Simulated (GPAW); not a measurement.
# Optical spectrum of KMgF3, level by level

Aim: to see which settings the spectrum of KMgF3 depends on, and what each costs.

Program: GPAW 26.7.0. Level of theory: DFT, PBE, plane-wave PAW (GPAW data sets), scalar-relativistic, RPA, optical limit. Results are calculated unless marked as measured.

This is a report of a sequence of runs, with most program output left out.

## 1. Set-up

The structure is cubic, space group Pm-3m (No. 221). Conventional cell: a = 3.986 Å, b = 3.986 Å, c = 3.986 Å, α = 90.00°, β = 90.00°, γ = 90.00°. Nearest to K lie 12 F at 2.82 Å. Mg has 6 F at 1.99 Å nearest. Nearest to F lie 2 Mg at 1.99 Å and 4 K at 2.82 Å. Farther neighbours and most contacts between anions are not listed.

## 2. Ground state

The self-consistent density comes first; it also tells whether there is a gap, which decides the occupations and the need for a Drude term.

This step: DFT, PBE, plane-wave PAW (GPAW data sets), scalar-relativistic, ground state (GPAW 26.7.0).

The input, gs.py:

```python
from ase import Atoms
from ase.dft.bandgap import bandgap
from gpaw import GPAW, PW, FermiDirac

atoms = Atoms(['K', 'Mg', 'F', 'F', 'F'],
              cell=[[3.985900000000, 0.000000000000, 0.000000000000],
                    [0.000000000000, 3.985900000000, 0.000000000000],
                    [0.000000000000, 0.000000000000, 3.985900000000]],
              scaled_positions=[[0.500000000000, 0.500000000000, 0.500000000000],
                                [0.000000000000, 0.000000000000, 0.000000000000],
                                [0.000000000000, 0.000000000000, 0.500000000000],
                                [0.000000000000, 0.500000000000, 0.000000000000],
                                [0.500000000000, 0.000000000000, 0.000000000000]],
              pbc=[True, True, True])
atoms.calc = GPAW(mode=PW(500), xc='PBE', kpts={'size': (6, 6, 6), 'gamma': True},
                  occupations=FermiDirac(0.05), maxiter=150, txt='gs.txt')
print('energy (eV)', atoms.get_potential_energy())
print('Fermi level (eV)', atoms.calc.get_fermi_level())
print('valence electrons', atoms.calc.get_number_of_electrons())
print('gap (eV)', bandgap(atoms.calc, output=None)[0])
print('direct gap (eV)', bandgap(atoms.calc, direct=True, output=None)[0])
atoms.calc.write('gs.gpw')
```

Command:

```
> OMP_NUM_THREADS=1 python gs.py
```

Run time: 17 s. Hardware: 1 thread of Arm Neoverse V1, shared host; peak memory 0.16 GiB.

Read-outs, printed or worked out from the files:

| Property | Result |
| --- | --- |
| energy | -24.20 eV |
| Fermi energy | 2.934 eV |
| gap on the k-mesh | 7.318 eV |
| direct gap on the mesh | 7.635 eV |
| electrons | 40 |

There is a gap, 7.32 eV on this mesh (points off the mesh can give less), so no carriers' term is needed.

## 3. Bands for the response

At the fixed density, many empty bands are solved on the mesh of the response, since the spectrum sums over them.

This step: DFT, PBE, plane-wave PAW (GPAW data sets), scalar-relativistic, bands at fixed density (GPAW 26.7.0).

The input, nscf.py:

```python
from ase.dft.bandgap import bandgap
from gpaw import GPAW, FermiDirac

calc = GPAW('gs.gpw').fixed_density(kpts={'size': (8, 8, 8), 'gamma': True}, nbands=49, convergence={'bands': 43},
                                    occupations=FermiDirac(0.001), txt='nscf.txt')
print('gap (eV)', bandgap(calc, output=None)[0])
print('direct gap (eV)', bandgap(calc, direct=True, output=None)[0])
print('top band over the Fermi level (eV)', min(calc.get_eigenvalues(kpt=k)[42] for k in range(len(calc.get_ibz_k_points()))) - calc.get_fermi_level())
calc.write('full.gpw', mode='all')
```

Command:

```
> OMP_NUM_THREADS=1 python nscf.py
```

Wall time 68 s (1 thread); peak memory 0.21 GiB.

Read-outs, printed or worked out from the files:

| Item | Value |
| --- | --- |
| gap on the k-mesh | 7.317 eV |

## 4. Dielectric function, RPA

Local fields let the induced charge screen the field inside the cell, which as a rule lowers ε, most along directions where the density is uneven.

This step: DFT, PBE, plane-wave PAW (GPAW data sets), scalar-relativistic, RPA, optical limit (GPAW 26.7.0).

The input, df.py:

```python
from gpaw.response.df import DielectricFunction

df = DielectricFunction('full.gpw', frequencies={'type': 'nonlinear', 'domega0': 0.03, 'omega2': 8},
                        ecut=60,
                        eta=0.15,
                        nbands=43,
                        txt='df.txt')
for direction in ['x']:
    df.get_dielectric_function(xc='RPA', direction=direction, filename=f'df_{direction}.csv')
```

Command:

```
> OMP_NUM_THREADS=1 python df.py
```

It took 13 s on 1 thread; peak memory 0.4 GiB.

Read-outs, printed or worked out from the files:

* electronic dielectric constant ε∞, mean over x, y and z (by symmetry where fewer were run): 1.948
* main peak of Im epsilon, first axis: 11.50 eV

The Im ε, E ∥ x has structure finer than the step of the table below, so its rows give means over 1 eV, whole bins alone (the curve runs from 0 to 21.9 eV). Peaks (eV: height): 11.5: 2.27, 16.3: 1.13, 19.2: 1.71.

Values under the direct gap are tails of Lorentzian lines. The Im ε, E ∥ x by photon energy; means over each step:

| photon energy (eV) | Im ε, E ∥ x |
| --- | --- |
| 1 | 0.00143 |
| 2 | 0.00300 |
| 3 | 0.00488 |
| 4 | 0.00739 |
| 5 | 0.0112 |
| 6 | 0.0182 |
| 7 | 0.0423 |
| 8 | 0.303 |
| 9 | 0.554 |
| 10 | 0.830 |
| 11 | 1.82 |
| 12 | 1.62 |
| 13 | 1.20 |
| 14 | 0.699 |
| 15 | 0.802 |
| 16 | 0.968 |
| 17 | 0.923 |
| 18 | 1.30 |
| 19 | 1.60 |
| 20 | 1.49 |
| 21 | 1.19 |

## 5. ALDA kernel

ALDA on top of RPA lets exchange and correlation respond too.

This step: DFT, PBE, plane-wave PAW (GPAW data sets), scalar-relativistic, linear-response TDDFT with the ALDA kernel, optical limit (GPAW 26.7.0).

df.py: that of step 4 with these lines changed.

```diff
@@ -8,2 +8,2 @@
 for direction in ['x']:
-    df.get_dielectric_function(xc='RPA', direction=direction, filename=f'df_{direction}.csv')
+    df.get_dielectric_function(xc='ALDA', direction=direction, filename=f'df_{direction}.csv')
```

Command:

```
> OMP_NUM_THREADS=1 python df.py
```

The job ended after 18 s (1 thread; peak memory 0.72 GiB).

This step gave:

| Item | Value |
| --- | --- |
| electronic dielectric constant ε∞, mean over x, y and z (by symmetry where fewer were run) | 1.997 |
| main peak of Im epsilon, first axis | 11.43 eV |

The Im ε has structure finer than the step of the table below, so its rows give means over 1 eV, whole bins alone (the curve runs from 0 to 21.9 eV). Peaks (eV: height): base run 11.5: 2.27, 16.3: 1.13, 19.2: 1.71; ALDA kernel 11.4: 2.36, 14.8: 1.00, 16.3: 1.24, 19.2: 1.88.

The runs together. Table of Im ε by photon energy; means over each step:

| photon energy (eV) | base run | ALDA kernel |
| --- | --- | --- |
| 1 | 0.00143 | 0.00152 |
| 2 | 0.00300 | 0.00319 |
| 3 | 0.00488 | 0.00520 |
| 4 | 0.00739 | 0.00787 |
| 5 | 0.0112 | 0.0119 |
| 6 | 0.0182 | 0.0194 |
| 7 | 0.0423 | 0.0449 |
| 8 | 0.303 | 0.319 |
| 9 | 0.554 | 0.591 |
| 10 | 0.830 | 0.914 |
| 11 | 1.82 | 1.99 |
| 12 | 1.62 | 1.59 |
| 13 | 1.20 | 1.24 |
| 14 | 0.699 | 0.746 |
| 15 | 0.802 | 0.851 |
| 16 | 0.968 | 1.05 |
| 17 | 0.923 | 1.01 |
| 18 | 1.30 | 1.44 |
| 19 | 1.60 | 1.75 |
| 20 | 1.49 | 1.57 |
| 21 | 1.19 | 1.23 |

ε∞ goes from 1.95 to 2.00 and the main peak goes from 11.5 to 11.4 eV, at about the same cost with the bands' step included (this step alone took 18 s, against 13 s).

## 6. Summary of results

* electronic dielectric constant ε∞, mean over x, y and z (by symmetry where fewer were run) (RPA): 1.95
* main peak of Im epsilon, first axis: 11.5 eV

In words: ε∞ moves in “ALDA kernel” (+3 %). On the mesh the gap is 7.32 eV and the least direct gap 7.64 eV, so on this mesh the band edges lie at different points. In the base spectrum excitons and phonon-assisted transitions are missing; PBE gaps are as a rule too small, which pulls the onset down and ε∞ up. The sum runs over mesh points, so small or evenly spaced maxima can still be ripples of the mesh. In this version of GPAW the matrix elements of the optical limit are incomplete, which can lower ε − 1 by up to a tenth where first-row anions or d states rule, and shift it by more in d metals.

[Machine, clock and banner lines and Python warnings are left out of the logs.]

[Logs are printed without paths, hosts, clocks, repeated set-up lines and the standing remarks that a program may print on its own settings, such as how far it seeks lower states.]

[Hosts, paths, dates, database ids (printed as entryN), source tags and the programs' standing remarks are cut or masked in the printed files.]
